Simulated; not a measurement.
# BaCeO3 (Pm-3m): following an unstable mode, part 3 of 3

Wanted: the energy along a soft mode of BaCeO3 (Pm-3m) and the structure at the end.

DFT PBEsol+U, scalar-relativistic, plane waves, PAW.

So far. Step 5 (Energy along the mode, all amplitudes (two of the runs …): The lowest of the steps tried is the last one, at 0.6 Å, 44.3 meV/atom below the parent; the bottom of the well need not coincide with a step. Step 7 (The new phase in its own primitive cell): The largest force component left is 0.039 meV/Å and the pressure is 0.000 GPa, within the tolerances set. The cell now holds 16.85 Å³/atom. The relaxed cell has a = 6.148, c = 8.914 Å (conventional setting).

The database entry behind the starting cell is an old determination (1934), so it need not match the best structure at ambient conditions.

## (8) Modes of the new phase, k-mesh 6×6×6

A relaxed structure may still be a saddle point, so its zone-centre modes are computed. The response to a homogeneous field gives the Born charges and the dielectric tensor.

Input file input.yaml:

```yaml
crystal:
  lattice:
    - [-3.0740842069, 3.0740842069, 4.4570182424]
    - [3.0740842069, -3.0740842069, 4.4570182424]
    - [3.0740842069, 3.0740842069, -4.4570182424]
  atoms:
    - { symbol: Ba, position: [0.75, 0.25, 0.5] }
    - { symbol: Ba, position: [0.25, 0.75, 0.5] }
    - { symbol: Ce, position: [0.0, 0.0, 0.0] }
    - { symbol: Ce, position: [0.5, 0.5, 0.0] }
    - { symbol: O, position: [0.8145953319, 0.3145953319, 0.1291906638] }
    - { symbol: O, position: [0.1854046681, 0.6854046681, 0.8708093362] }
    - { symbol: O, position: [0.3145953319, 0.1854046681, 0.5] }
    - { symbol: O, position: [0.6854046681, 0.8145953319, 0.5] }
    - { symbol: O, position: [0.75, 0.75, 0.0] }
    - { symbol: O, position: [0.25, 0.25, 0.0] }
kpoints:
  mp_grid: { grid: [6, 6, 6] }
hamiltonian:
  xc: pbesol
  hubbard: { sites: [{ species: Ce, l: f, u_eff: 5.0 }] }
scf:
  occupations: { method: fixed }
  convergence: { dr2_threshold: 1.0e-10 }
output:
  eigenvalues: true
phonons:
  method: dfpt
  dielectric: true
  rigid_motions: translations
```

Command:

```console
> dft run input.yaml --threads 8 --pin off --max-ram 14336MiB --backend cpu --events-out ev --progress --plain --runs-dir out
```

Numbers of over 12 decimals in the logs are rounded to 6 here.

The log of the run:

```text
[...]
Crystal: 10 atoms, lattice volume = 168.475 Å³
Basis set: ecut = 420 eV, 3303 PW (Γ), exchange–correlation on 96×96×96 points (8 copies of the dense FFT grid, shifted against one another)
Bands: 50, of which v1, the nominal top of the filled ones, is band 40 counted from 1 (39 counted from 0)
Symmetry: 16 space group operations
k-points: 112 of 216 (irreducible under 1 space group operation, time reversal used)
[...]
SCF iter   1: F=—  HF=-28080.857444 eV  |F-HF|=—  |Δ(HF+E_count)|=         —  Δρ=1.46e-1  dr2=1.95e1  ethr=3.10e-3  ⟨swp⟩=8.5  Hψ=27242  notcnv=0  defer=686
[...]
SCF iter  14: F=-28072.627819 eV  HF=-28072.627819 eV  |F-HF|=3.64e-12  |Δ(HF+E_count)|=  7.28e-12  Δρ=3.45e-8  dr2=1.80e-12  ethr=1.00e-12  ⟨swp⟩=6.1  Hψ=26896  notcnv=0
SCF 1 converged in 14 iterations: F = -28072.627819 eV  dr2 = 1.80e-12
[...]
NSCF: frozen V_eff on 4 k-points
[...]
DFPT response loops at Γ: preconditioner auto → Resta (q_TF=auto, 2.410 Å⁻¹)  ε∞=4.6 (no band partly filled); β = 1.00, the filter's whole step (`scf.mixing.beta` (0.50) is not read by the response loops at its default; to damp them type it under 1.00, their step now; it binds the ground state too); Broyden in place of MSR1
── the response to a field inside a basis, on 6×6×6 k-points: an SCF that follows is theirs, and a resumed run solves both again ──
Bands: 41, of which v1, the nominal top of the filled ones, is band 40 counted from 1 (39 counted from 0)
k-points: 28 of 216
[...]
Eigensolver: Dense (28 Hₖ)
SCF iter   1: F=—  HF=-28072.148317 eV  |F-HF|=—  |Δ(HF+E_count)|=         —  Δρ=6.41e-4  dr2=2.81e-4  ethr=1.00e-1
[...]
SCF iter   9: F=-28072.148385 eV  HF=-28072.148385 eV  |F-HF|=7.28e-12  |Δ(HF+E_count)|=  5.82e-10  Δρ=1.46e-7  dr2=4.06e-11  ethr=2.16e-12
SCF 1 converged in 9 iterations: F = -28072.148385 eV  dr2 = 4.06e-11
[...]
SCF converged after 14 iterations
Free energy (F): -28072.627819 eV
[...]
Internal energy: -28072.627819 eV  (E = F + TS)
E sigma→0 (E₀):  -28072.627819 eV
Fermi energy:    9.230029 eV
[...]
--- Band table (eV; the first three rows and the last of 112) ---
  k-point 0: bands = [... 36 lower, 8.7079, 9.1312, 9.1312, 9.2300, 12.0143, 12.0260, 12.0260, 12.3295, ... 6 higher]
  k-point 1: bands = [... 36 lower, 8.7705, 8.8978, 9.1097, 9.1865, 12.0538, 12.0658, 12.1298, 12.3395, ... 6 higher]
  k-point 2: bands = [... 36 lower, 8.6430, 8.8332, 9.1043, 9.1235, 12.1092, 12.1329, 12.3331, 12.3716, ... 6 higher]
  k-point 111: bands = [... 36 lower, 8.8876, 9.0351, 9.0351, 9.0948, 12.1464, 12.1464, 12.2733, 12.3164, ... 6 higher]
Occupation matrices written to <dir>
[...]
k mesh reduced under 1 symmetry operation, with k and −k counted as one. Each operation leaves every solved perturbation unchanged. A smaller set is not considered because the run has a Hubbard term
  ASR residual: 2.993e-5 → 0.000e0 eV/Å²; symmetrization residual: 1.123e-7 eV/Å²
  ASR residual per site (eV/Å²): 1.15e-5 1.15e-5 1.45e-5 1.45e-5 2.99e-5 2.99e-5 2.99e-5 2.99e-5 9.87e-6 9.87e-6
  Γ frequencies (cm⁻¹): -87.30 -87.30 0.00 0.00 0.00 64.89 64.89 96.52 96.52 97.04 113.71 157.22 157.22 179.68 179.68 196.89 221.24 227.13 243.04 243.04 248.97 279.12 279.12 325.09 353.61 375.41 384.08 384.08 422.35 694.06
  ε∞ (high-frequency dielectric tensor):
        4.969741     0.000000     0.000000
        0.000000     4.969741    -0.000000
        0.000000    -0.000000     5.267256
  softest optical mode at Γ: -87.30 cm⁻¹; the repairs (sum rule, projections) moved no ω² at Γ by more than (0.78 cm⁻¹)²
  Born effective charges Z* (e; rows j = field, columns β = displacement):
    site 0:
         2.50646   -0.00000   -0.00000
        -0.00000    2.50646   -0.00000
        -0.00000    0.00000    3.05624
    site 1:
         2.50646   -0.00000    0.00000
        -0.00000    2.50646   -0.00000
        -0.00000    0.00000    3.05624
    site 2:
         5.56343    0.39567   -0.00000
        -0.39567    5.56343   -0.00000
         0.00000   -0.00000    5.70679
    site 3:
         5.56343   -0.39567   -0.00000
         0.39567    5.56343   -0.00000
         0.00000    0.00000    5.70679
    site 4:
        -3.20248    1.40291   -0.00000
         1.40291   -3.20248   -0.00000
         0.00000    0.00000   -1.91764
    site 5:
        -3.20248    1.40291    0.00000
         1.40291   -3.20248    0.00000
        -0.00000   -0.00000   -1.91764
    site 6:
        -3.20248   -1.40291   -0.00000
        -1.40291   -3.20248    0.00000
        -0.00000   -0.00000   -1.91764
    site 7:
        -3.20248   -1.40291    0.00000
        -1.40291   -3.20248   -0.00000
        -0.00000   -0.00000   -1.91764
    site 8:
        -1.66493   -0.00000   -0.00000
        -0.00000   -1.66493    0.00000
        -0.00000   -0.00000   -4.92776
    site 9:
        -1.66493   -0.00000   -0.00000
        -0.00000   -1.66493    0.00000
        -0.00000   -0.00000   -4.92776
  Z* charge neutrality: 2.034e-2 e pre-enforcement
  solved inside a basis spanned on kpoints, on 6×6×6 k-points, its susceptibility summed on 8×8×8: ε∞ is read to err by 3.8e-2, Z* by 2.5e-2 e (field_mesh: kpoints solves on kpoints); Z* is corrected for what the basis lacks
  optical modes at Γ without the LO–TO term, one row a degenerate level:
      ω (cm⁻¹)  modes    IR ((D/Å)²/amu)
        -87.30      2             0.0000
         64.89      2            23.3823
         96.52      2             0.0000
         97.04      1             0.0000
        113.71      1             9.6081
        157.22      2             8.7376
        179.68      2            21.5363
[...]
optical modes at Γ + LO–TO along q̂ = [1.0000, 0.0000, 0.0000]:
      ω (cm⁻¹)  modes    IR ((D/Å)²/amu)
[...]
optical modes at Γ + LO–TO along q̂ = [0.0000, 1.0000, 0.0000]:
      ω (cm⁻¹)  modes    IR ((D/Å)²/amu)
[...]
optical modes at Γ + LO–TO along q̂ = [0.0000, 0.0000, 1.0000]:
      ω (cm⁻¹)  modes    IR ((D/Å)²/amu)
[...]
221.24      1             0.0000
        227.13      1             0.0000
        243.04      2            28.2403
        248.97      1             0.0000
        279.12      2             0.0000
        282.22      1             5.8251
        325.09      1             0.0000
        353.61      1             0.0000
        375.41      1             0.0000
        384.08      2            99.8209
        621.41      1            99.0300
        694.06      1             0.0000
```

The job ended after 4.1 min (8 threads of AMD EPYC 7R43, shared host; peak memory 6.7 GiB; 28 min of CPU time).

This step gave:

```yaml
sum_rule_residual_before_enforcement: 2.99e-5 eV/Å²
miss_of_the_charge_sum_rule: 0.02034 e
estimated_error_of_the_dielectric_tensor: 0.03828
estimated_error_of_the_born_charges: 0.02511 e
point_group: 4/mmm
highest_optical_mode_at_the_zone_centre_no_lo_to_term: 694.1 cm⁻¹
lowest_optical_zone_centre_mode: -87.3 cm⁻¹
mean_high_frequency_dielectric_constant: 5.069
largest_born_charge_third_of_the_trace: 5.611 e
top_of_the_zone_centre_spectrum_with_the_field: 694.1 cm⁻¹
```

Without the LO-TO term. Patterns of degenerate modes are one choice out of their space. Modes at Γ, with each element's share of the kinetic energy (negative means imaginary):

```tsv
mode	frequency (cm⁻¹)	symmetry	Ba %	Ce %	O %
1	-87.3	Eg	15	0	85
2	-87.3	Eg	15	0	85
3	0.0	acoustic	42	43	15
4	0.0	acoustic	42	43	15
5	0.0	acoustic	42	43	15
6	64.9	Eu	42	10	48
7	64.9	Eu	42	10	48
8	96.5	Eg	83	0	17
9	96.5	Eg	83	0	17
10	97.0	B2g	99	0	1
11	113.7	A2u	56	23	21
12	157.2	Eu	16	29	55
13	157.2	Eu	16	29	55
14	179.7	Eu	0	58	42
15	179.7	Eu	0	58	42
16	196.9	A2u	2	30	68
17	221.2	B1u	0	0	100
18	227.1	A1u	0	100	0
19	243.0	Eu	0	57	43
20	243.0	Eu	0	57	43
21	249.0	A1g	0	0	100
22	279.1	Eg	3	0	97
23	279.1	Eg	3	0	97
24	325.1	B2g	1	0	99
25	353.6	B1g	0	0	100
26	375.4	A2g	0	0	100
27	384.1	Eu	0	3	97
28	384.1	Eu	0	3	97
29	422.4	A2u	0	4	96
30	694.1	A2g	0	0	100
```

Displacements in mode 1 (-87.3 cm⁻¹), the largest set to 1:
```
Ba1  0.18  0.00  0.00
Ba2 -0.18  0.00  0.00
Ce3  0.00  0.00  0.00
Ce4  0.00  0.00  0.00
O5   0.00  0.00 -0.53
O6   0.00  0.00  0.53
O7   0.00  0.00 -0.52
O8   0.00  0.00  0.52
O9  -1.00  0.01  0.00
O10  1.00 -0.01  0.00
```

Displacements in mode 30 (694.1 cm⁻¹), the largest set to 1:
```
Ba1  0.00  0.00  0.00
Ba2  0.00  0.00  0.00
Ce3  0.00  0.00  0.00
Ce4  0.00  0.00  0.00
O5   0.61 -0.61  0.00
O6  -0.61  0.61  0.00
O7   0.61  0.61  0.00
O8  -0.61 -0.61  0.00
O9   0.00  0.00 -1.00
O10  0.00  0.00  1.00
```

Optical modes at the zone centre, without and with the macroscopic field of the longitudinal modes; each column is sorted by frequency, so a row need not hold one and the same mode. Modes with and without the field, by row:

```tsv
rank among optical modes	no field (cm⁻¹)	q along (1, 0, 0) (cm⁻¹)	q along (0, 0, 1) (cm⁻¹)
1	-87.3	-87.3	-87.3
2	-87.3	-87.3	-87.3
3	64.9	64.9	64.9
4	64.9	96.5	64.9
5	96.5	96.5	96.5
6	96.5	97	96.5
7	97	102.6	97
8	113.7	113.7	130
9	157.2	157.2	157.2
10	157.2	162.6	157.2
11	179.7	179.7	179.7
12	179.7	196.9	179.7
13	196.9	204.7	221.2
14	221.2	221.2	227.1
15	227.1	227.1	243
16	243	243	243
17	243	249	249
18	249	279.1	279.1
19	279.1	279.1	279.1
20	279.1	282.9	282.2
21	325.1	325.1	325.1
22	353.6	353.6	353.6
23	375.4	375.4	375.4
24	384.1	384.1	384.1
25	384.1	422.4	384.1
26	422.4	583.4	621.4
27	694.1	694.1	694.1
```

Born charge (rows field, columns displacement) (e), principal values of the symmetric part by kind of site:

```tsv
atom	atoms with these values	low	middle	high	mean
Ba1	2	2.51	2.51	3.06	2.69
Ce3	2	5.56	5.56	5.71	5.61
O5	4	-4.61	-1.92	-1.80	-2.77
O9	2	-4.93	-1.66	-1.66	-2.75
```

In full for O9:

```
-1.66  0.00  0.00
 0.00 -1.66  0.00
 0.00  0.00 -4.93
```

High-frequency dielectric tensor:

```
4.97 0.00 0.00
0.00 4.97 0.00
0.00 0.00 5.27
```

Transverse modes; imaginary modes are left out. Lines of the infrared spectrum (strongest = 100):

```tsv
position (cm⁻¹)	relative intensity
65	23
96	0.0
97	0.0
114	10
157	8.8
180	22
197	36
221	0.0
227	0.0
243	28
249	0.0
279	0.0
325	0.0
354	0.0
375	0.0
384	100
422	60
694	0.0
```

Before it was imposed, the acoustic sum rule was missed by 3.0e-5 eV/Å² and the charge sum rule by 0.020 e. Small misses are needed for a sound result but don't prove that mesh and cutoff are converged. The lowest optical mode is imaginary, 87.3i cm⁻¹, so the energy falls along it.

## (9) Results

```
unstable mode of the parent                                                      : q = (-0.5, -0.5, -0.5), 173i cm⁻¹
depth at the lowest point sampled                                                : 44.3 meV/atom
largest atomic shift at that point                                               : 0.6 Å
space group reached (within 0.01 Å)                                              : I4/mcm
energy gained over the parent (first relaxation, on the mesh of the frozen mode) : 54.4 meV/atom
volume per atom, phase reached                                                   : 16.8 Å³
gap on the k-mesh, phase reached                                                 : 2.78 eV
lowest optical zone-centre mode, phase reached                                   : -87.3 cm⁻¹
highest optical mode at the zone centre (no LO-TO term), phase reached           : 694 cm⁻¹
```

What this shows: Along this mode the structure falls into I4/mcm, 54.4 meV/atom below the parent. At the parent's cell the well is 44.29 meV/atom deep on the steps tried, with its lowest point at a shift of 0.6 Å. That is the last step tried, so the steps alone don't bracket the bottom of the well. Relaxing atoms and cell changes the gain by +10.11 meV/atom against the lowest step (energies at zero smearing). The new phase still has an imaginary mode at the zone centre of its cell, so it is a saddle point on the way to a lower structure. Of the 3 patterns followed to their end from this parent, this one ends 8.50 meV/atom above the lowest, Imma. Each path keeps the symmetry of its pattern, so a lower phase may lie along a pattern not tried. Spin-orbit coupling is left out, which can matter for the heavy elements here.

[Logs are printed without paths, hosts, clocks, repeated set-up lines and the standing remarks that a program may print on its own settings, such as how far it seeks lower states.]

[Hosts, paths, dates, database ids (printed as entryN), source tags and the programs' standing remarks are cut or masked in the printed files.]
